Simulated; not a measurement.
# One crystal, many levels of theory: SrTiO3 (Tausonite)

Wanted: a ladder of band gaps for SrTiO3 (Tausonite), from density functionals to G0W0.

Method: density functionals, hybrids and G0W0, plane waves, PAW.

**The experiments to reproduce.**

- Gap 3.77 eV: direct gap (M0 critical point); spectroscopic ellipsometry, second-derivative fit; 300 K; bulk crystal (commercial single crystal) (“Optical probe of ferroelectric order in bulk and thin film perovskite titanates”, 2013, arxiv:1309.1245).

Report form: the programs' logs are mostly left out.

In doubt: masses and optical values from hybrid runs of this build are listed as unsure (step 11), which bears on the screening that GW takes from such a start.

### 1. The structure

The structure is cubic, space group Pm-3m (No. 221). Conventional cell: a = 3.905 Å, b = 3.905 Å, c = 3.905 Å, α = 90.00°, β = 90.00°, γ = 90.00°. Sr has 12 O at 2.76 Å nearest. Ti has 6 O at 1.95 Å nearest. Nearest to O lie 2 Ti at 1.95 Å and 4 Sr at 2.76 Å. Farther neighbours and most contacts between anions are not listed.

The cell and positions come from the Crystallography Open Database and are kept as given unless a step says otherwise. The default PAW set here is soft_2. Its files were made with PBE.

### 2. LDA on the 6×6×6 mesh

This step: DFT, LDA, plane waves, PAW.

Contents of input.yaml:

```yaml
crystal:
  lattice:
    - [3.90528, 0.0, 0.0]
    - [0.0, 3.90528, 0.0]
    - [0.0, 0.0, 3.90528]
  atoms:
    - { symbol: Sr, position: [0.5, 0.5, 0.5] }
    - { symbol: Ti, position: [0.0, 0.0, 0.0] }
    - { symbol: O, position: [0.5, 0.0, 0.0] }
    - { symbol: O, position: [0.0, 0.5, 0.0] }
    - { symbol: O, position: [0.0, 0.0, 0.5] }
kpoints:
  mp_grid: { grid: [6, 6, 6] }
  band_path:
    path: [[0.0, 0.0, 0.0], [0.0, 0.5, 0.0], [0.5, 0.5, 0.0], [0.5, 0.5, 0.5]]
    npoints: 1
hamiltonian:
  xc: lda
scf:
  occupations: { method: fixed }
  n_extra_bands: 5
output:
  eigenvalues: true
  write_density: true
  write_potential: true
  elf: true
  volumetric_format: npy
```

On the command line:

```console
$ dft run input.yaml --threads 3 --pin off --max-ram 92160MiB --backend cuda --events-out ev --progress --plain --runs-dir out --devices 1 --max-vram 13GiB  # rebuilt from the run's record
```

Run time: 7.6 s. Hardware: 1 × NVIDIA H100 80GB HBM3 (shared by 6 runs) with 3 threads of AMD EPYC 7R13 (Zen 3), shared host; peak memory 0.92 GiB.

This step gave:

- gap: 1.782 eV
- valence top at: R
- conduction bottom at: Γ
- least direct gap: 2.131 eV

Over mesh and listed points the gap is 1.782 eV, from k = (0.500, 0.500, 0.500) to k = Γ. The least direct gap found is 2.131 eV, at k = Γ.

### 3. PBEsol on the 6×6×6 mesh

This step: DFT, PBEsol, plane waves, PAW.

input.yaml: that of step 2 with these lines changed.

```diff
@@ -17,3 +17,3 @@
 hamiltonian:
-  xc: lda
+  xc: pbesol
 scf:
@@ -23,5 +23 @@
   eigenvalues: true
-  write_density: true
-  write_potential: true
-  elf: true
-  volumetric_format: npy
```

Run time: 9.7 s. Hardware: 1 × NVIDIA H100 80GB HBM3 (shared by 6 runs) with 3 threads; peak memory 0.92 GiB; 5 s of CPU time.

This step gave:

```
gap                  : 1.831 eV
valence top at       : R
conduction bottom at : Γ
least direct gap     : 2.180 eV
```

Over mesh and listed points the gap is 1.831 eV, from k = (0.500, 0.500, 0.500) to k = Γ. The least direct gap found is 2.180 eV, at k = Γ. PBEsol against LDA: 1.831 − 1.782 = +0.049 eV, with the same mesh, files and cutoff, and both edges at the same k points.

### 4. PBE on the 6×6×6 mesh

Levels along a band path and on the mesh show where this functional puts the band edges.

This step: DFT, PBE, plane waves, PAW.

input.yaml: that of step 3 with these lines changed.

```diff
@@ -14,8 +14,10 @@
   band_path:
-    path: [[0.0, 0.0, 0.0], [0.0, 0.5, 0.0], [0.5, 0.5, 0.0], [0.5, 0.5, 0.5]]
-    npoints: 1
+    path:
+      - [[0.0, 0.0, 0.0], [0.0, 0.5, 0.0], [0.5, 0.5, 0.0], [0.0, 0.0, 0.0], [0.5, 0.5, 0.5], [0.0, 0.5, 0.0]]
+      - [[0.5, 0.5, 0.5], [0.5, 0.5, 0.0]]
+    npoints: 10
 hamiltonian:
-  xc: pbesol
+  xc: pbe
 scf:
-  occupations: { method: fixed }
+  occupations: { method: fermi_dirac, width: 0.02 }
   n_extra_bands: 5
@@ -23 +25,5 @@
   eigenvalues: true
+  write_density: true
+  write_potential: true
+  elf: true
+  volumetric_format: npy
```

The job ended after 8.3 s (1 × NVIDIA H100 80GB HBM3 (shared by 6 runs) with 3 threads; peak memory 0.95 GiB; 3 s of CPU time).

Numbers from this step:

- gap: 1.886 eV
- valence top at: R
- conduction bottom at: Γ
- least direct gap: 2.231 eV

Over mesh and path the gap is 1.886 eV, from k = (0.500, 0.500, 0.500) to k = Γ. The least direct gap found is 2.231 eV, at k = Γ. PBE against PBEsol: 1.886 − 1.831 = +0.055 eV, with the same mesh, files and cutoff, and both edges at the same k points.

### 5. PBE+SOC on the 6×6×6 mesh

This run has two-component orbitals with spin-orbit coupling.

This step: DFT, PBE with spin-orbit coupling, plane waves, PAW.

input.yaml, the sections that differ from step 4:

```yaml
kpoints:
  mp_grid: { grid: [6, 6, 6] }
  band_path:
    path: [[0.0, 0.0, 0.0], [0.0, 0.5, 0.0], [0.5, 0.5, 0.0], [0.5, 0.5, 0.5]]
    npoints: 1
scf:
  occupations: { method: fixed }
  n_extra_bands: 10
magnetization:
  noncollinear: true
  spin_orbit: true
output:
  eigenvalues: true
# crystal, hamiltonian: as in step 4
```

Elapsed: 10 s, on 1 × NVIDIA H100 80GB HBM3 (shared by 6 runs) with 3 threads; peak memory 1 GiB.

This step gave:

```
gap                  : 1.870 eV
valence top at       : R
conduction bottom at : Γ
least direct gap     : 2.201 eV
```

Over mesh and listed points the gap is 1.870 eV, from k = (0.500, 0.500, 0.500) to k = Γ. The least direct gap found is 2.201 eV, at k = Γ. PBE+SOC against PBE: 1.870 − 1.886 = −0.016 eV, with the same mesh, set of files (read in its fully relativistic form for the spin-orbit run) and cutoff, and both edges at the same k points. The spin-orbit run sees mesh and listed points alone, so its gap is an upper bound: the coupling can move an edge off these points, and the change over the zone, its sign included where it is small, is not known.

### 6. r2SCAN on the 6×6×6 mesh

r2SCAN is a meta-GGA: it depends on the kinetic-energy density as well as on the density and its gradient.

This step: DFT, r2SCAN, plane waves, PAW.

input.yaml: that of step 5 with these lines changed.

```diff
@@ -17,10 +17,11 @@
 hamiltonian:
-  xc: pbe
+  xc: r2scan
 scf:
   occupations: { method: fixed }
-  n_extra_bands: 10
-magnetization:
-  noncollinear: true
-  spin_orbit: true
+  n_extra_bands: 5
 output:
   eigenvalues: true
+  write_density: true
+  write_potential: true
+  elf: true
+  volumetric_format: npy
```

It took 9.9 s on 1 × NVIDIA H100 80GB HBM3 (shared by 6 runs) with 3 threads; peak memory 0.97 GiB.

Numbers from this step:

| Property | Result |
| --- | --- |
| gap | 2.263 eV |
| valence top at | R |
| conduction bottom at | Γ |
| least direct gap | 2.629 eV |

Over mesh and listed points the gap is 2.263 eV, from k = (0.500, 0.500, 0.500) to k = Γ. The least direct gap found is 2.629 eV, at k = Γ. r2SCAN against PBE: 2.263 − 1.886 = +0.377 eV. The runs also differ in plane-wave cutoff (420 eV and 500 eV), so how much of this comes from the functional alone is not known.

### 7. HSE06 on the 4×4×4 mesh

HSE06 mixes in a quarter of exact exchange at short range.

This step: DFT, HSE06, plane waves, PAW.

input.yaml: that of step 6 with these lines changed.

```diff
@@ -12,3 +12,3 @@
 kpoints:
-  mp_grid: { grid: [6, 6, 6] }
+  mp_grid: { grid: [4, 4, 4] }
   band_path:
@@ -17,3 +17,3 @@
 hamiltonian:
-  xc: r2scan
+  xc: hse06
 scf:
```

Run time: 19 s. Hardware: 1 × NVIDIA H100 80GB HBM3 (shared by 6 runs) with 3 threads; peak memory 1.1 GiB; 13 s of CPU time.

This step gave:

* gap: 3.325 eV
* valence top at: R
* conduction bottom at: Γ
* least direct gap: 3.702 eV
* exact-exchange fraction: 0.25

Over mesh and listed points the gap is 3.325 eV, from k = (0.500, 0.500, 0.500) to k = Γ. The least direct gap found is 3.702 eV, at k = Γ. HSE06 against PBE: 3.325 − 1.886 = +1.439 eV. The runs also differ in mesh (6×6×6 and 4×4×4), so how much of this comes from the functional alone is not known.

### 8. PBE0 on the 4×4×4 mesh

PBE0 mixes in a quarter of exact exchange at all distances.

This step: DFT, PBE0, plane waves, PAW.

input.yaml: that of step 7 with these lines changed.

```diff
@@ -17,3 +17,3 @@
 hamiltonian:
-  xc: hse06
+  xc: pbe0
 scf:
```

Run time: 20 s. Hardware: 1 × NVIDIA H100 80GB HBM3 (shared by 6 runs) with 3 threads; peak memory 1.1 GiB; 18 s of CPU time.

Numbers from this step:

| Item | Value |
| --- | --- |
| gap | 4.071 eV |
| valence top at | R |
| conduction bottom at | Γ |
| least direct gap | 4.434 eV |
| exact-exchange fraction | 0.25 |

Over mesh and listed points the gap is 4.071 eV, from k = (0.500, 0.500, 0.500) to k = Γ. The least direct gap found is 4.434 eV, at k = Γ. PBE0 against HSE06: 4.071 − 3.325 = +0.746 eV, with the same mesh, files and cutoff, and both edges at the same k points.

### 9. DDH-PBE0 on the 4×4×4 mesh

The input asks for a share of exact exchange of one over the crystal's ε∞, which the program works out first.

This step: DFT, dielectric-dependent PBE0 (fraction 1/eps_inf of PBE), plane waves, PAW.

input.yaml, the sections that differ from step 8:

```yaml
crystal:
  lattice:
    - [3.90528, 0.0, 0.0]
    - [0.0, 3.90528, 0.0]
    - [0.0, 0.0, 3.90528]
  atoms:
    - { symbol: Sr, position: [0.5, 0.5, 0.5] }
    - { symbol: Ti, position: [0.0, 0.0, 0.0] }
    - { symbol: O, position: [0.5, 0.0, 0.0] }
    - { symbol: O, position: [0.0, 0.5, 0.0] }
    - { symbol: O, position: [0.0, 0.0, 0.5] }
  host: atoms
hamiltonian:
  xc:
    exchange: pbe
    correlation: pbe
    exx: { coeff: inverse_dielectric }
output:
  eigenvalues: true
# kpoints, scf: as in step 8
```

Run time: 24 s. Hardware: 1 × NVIDIA H100 80GB HBM3 (shared by 6 runs) with 3 threads; peak memory 1.2 GiB; 21 s of CPU time.

This step gave:

```yaml
gap: 3.249 eV
valence_top_at: R
conduction_bottom_at: Γ
least_direct_gap: 3.606 eV
exact_exchange_fraction: 0.1604
```

Over mesh and listed points the gap is 3.249 eV, from k = (0.500, 0.500, 0.500) to k = Γ. The least direct gap found is 3.606 eV, at k = Γ. DDH-PBE0 against PBE0: 3.249 − 4.071 = −0.822 eV, with the same mesh, files and cutoff, and both edges at the same k points.

### 10. G0W0@PBE, 4×4×4 mesh, 382 empty bands, screening to 200 eV

G0W0 replaces the xc potential by a self-energy built once from the orbitals of the start. Levels are corrected in the window of bands that the input names, at points of the mesh.

This step: G0W0 on PBE, plane waves, PAW.

Contents of input.yaml:

```yaml
crystal:
  lattice:
    - [3.90528, 0.0, 0.0]
    - [0.0, 3.90528, 0.0]
    - [0.0, 0.0, 3.90528]
  atoms:
    - { symbol: Sr, position: [0.5, 0.5, 0.5] }
    - { symbol: Ti, position: [0.0, 0.0, 0.0] }
    - { symbol: O, position: [0.5, 0.0, 0.0] }
    - { symbol: O, position: [0.0, 0.5, 0.0] }
    - { symbol: O, position: [0.0, 0.0, 0.5] }
kpoints:
  mp_grid: { grid: [4, 4, 4] }
hamiltonian:
  xc: pbe
scf:
  occupations: { method: fixed }
gw:
  n_empty_bands: 382
  ecut_chi: 200.0
  qp_bands: [v2, c2]
  qp_kpoints: band_edges
  screening: { model: contour_deformation }
```

The job ended after 15 s (1 × NVIDIA H100 80GB HBM3 (shared by 6 runs) with 3 threads; peak memory 1.4 GiB; 11 s of CPU time).

Numbers from this step:

```
bands summed                                    : 402
RPA ε∞ on this mesh (eigenvalues)               : 6.524, 6.524, 6.524
plane waves in the screening matrix             : 389
G0W0 gap over the corrected points              : 3.442 eV
k of the valence top                            : -0.5, -0.5, -0.5
k of the conduction bottom                      : 0, 0, 0
starting gap on the mesh                        : 1.868 eV
Z at the valence top                            : 0.7140
Z at the conduction bottom                      : 0.7355
least direct G0W0 gap over the corrected points : 3.801 eV
```

Over 6 of 10 irreducible mesh points the G0W0 gap is 3.442 eV, from k = (-0.500, -0.500, -0.500) to k = Γ. The PBE gap of this run on the mesh is 1.868 eV. The two states that bound the G0W0 gap lie that far apart at the start, so the correction of the gap is 3.442 − 1.868 = +1.574 eV.

### 11. G0W0@HSE06, 4×4×4 mesh, 177 empty bands, screening to 120 eV

This step: G0W0 on HSE06, plane waves, PAW.

input.yaml: that of step 10 with these lines changed.

```diff
@@ -14,3 +14,3 @@
 hamiltonian:
-  xc: pbe
+  xc: hse06
 scf:
@@ -18,4 +18,4 @@
 gw:
-  n_empty_bands: 382
-  ecut_chi: 200.0
+  n_empty_bands: 177
+  ecut_chi: 120
   qp_bands: [v2, c2]
```

Run time: 23 s. Hardware: 1 × NVIDIA H100 80GB HBM3 (shared by 6 runs) with 3 threads; peak memory 1.3 GiB; 24 s of CPU time.

Numbers from this step:

```yaml
bands_summed: 197
rpa_eps_infinity_on_this_mesh_eigenvalues: 4.566, 4.566, 4.566
plane_waves_in_the_screening_matrix: 179
g0w0_gap_over_the_corrected_points: 3.711 eV
k_of_the_valence_top: -0.5, -0.5, -0.5
k_of_the_conduction_bottom: 0, 0, 0
starting_gap_on_the_mesh: 3.325 eV
z_at_the_valence_top: 0.7650
z_at_the_conduction_bottom: 0.7809
least_direct_g0w0_gap_over_the_corrected_points: 4.102 eV
```

Over 6 of 10 irreducible mesh points the G0W0 gap is 3.711 eV, from k = (-0.500, -0.500, -0.500) to k = Γ. The HSE06 gap of this run on the mesh is 3.325 eV. The two states that bound the G0W0 gap lie that far apart at the start, so the correction of the gap is 3.711 − 3.325 = +0.386 eV. G0W0@HSE06 against G0W0@PBE with 197 bands (a further run, in the table below): 3.711 − 3.384 = +0.327 eV, with the same mesh, files and cutoffs, and both edges at the same k points.

### 12. G0W0@PBEsol, 4×4×4 mesh, 177 empty bands, screening to 120 eV

This step: G0W0 on PBEsol, plane waves, PAW.

input.yaml: that of step 11 with these lines changed.

```diff
@@ -14,3 +14,3 @@
 hamiltonian:
-  xc: hse06
+  xc: pbesol
 scf:
```

Wall time 9.4 s (1 × NVIDIA H100 80GB HBM3 (shared by 6 runs) with 3 threads); peak memory 1.1 GiB; 11 s of CPU time.

Numbers from this step:

* bands summed: 197
* RPA ε∞ on this mesh (eigenvalues): 6.707, 6.707, 6.707
* plane waves in the screening matrix: 179
* G0W0 gap over the corrected points: 3.456 eV
* k of the valence top: -0.5, -0.5, -0.5
* k of the conduction bottom: 0, 0, 0
* starting gap on the mesh: 1.813 eV
* Z at the valence top: 0.7190
* Z at the conduction bottom: 0.7398
* least direct G0W0 gap over the corrected points: 3.803 eV

Over 6 of 10 irreducible mesh points the G0W0 gap is 3.456 eV, from k = (-0.500, -0.500, -0.500) to k = Γ. The PBEsol gap of this run on the mesh is 1.813 eV. The two states that bound the G0W0 gap lie that far apart at the start, so the correction of the gap is 3.456 − 1.813 = +1.643 eV. G0W0@PBEsol against G0W0@HSE06 with 197 bands: 3.456 − 3.711 = −0.255 eV, with the same mesh, files and cutoffs, and both edges at the same k points.

(Part 1 of 2 ends here.)

[Paths, hosts, dates, memory and timing lines, banners, echoed tables and standing remarks are left out of the program output.]

[Logs are printed without paths, hosts, clocks, repeated set-up lines and the standing remarks that a program may print on its own settings, such as how far it seeks lower states.]

[Runs of the session that timed out or met a known fault of the program may be left out.]

[Cells called generated may have been cut or substituted from an entry of the Crystallography Open Database or the Materials Project.]

[Hosts, paths, dates, database ids (printed as entryN), source tags and the programs' standing remarks are cut or masked in the printed files.]

[Where an RPA ε∞ is given, it is that of the G0W0 mesh and is not shown converged in it. Names of k-points follow the symmetry that the program found, which can be lower than the space group named. Band edges on a path are those of the sampled points; other points can move an edge, and change direct to indirect where valleys lie close.]

[Hybrid gaps are those of their k-mesh and are not shown converged in it.]
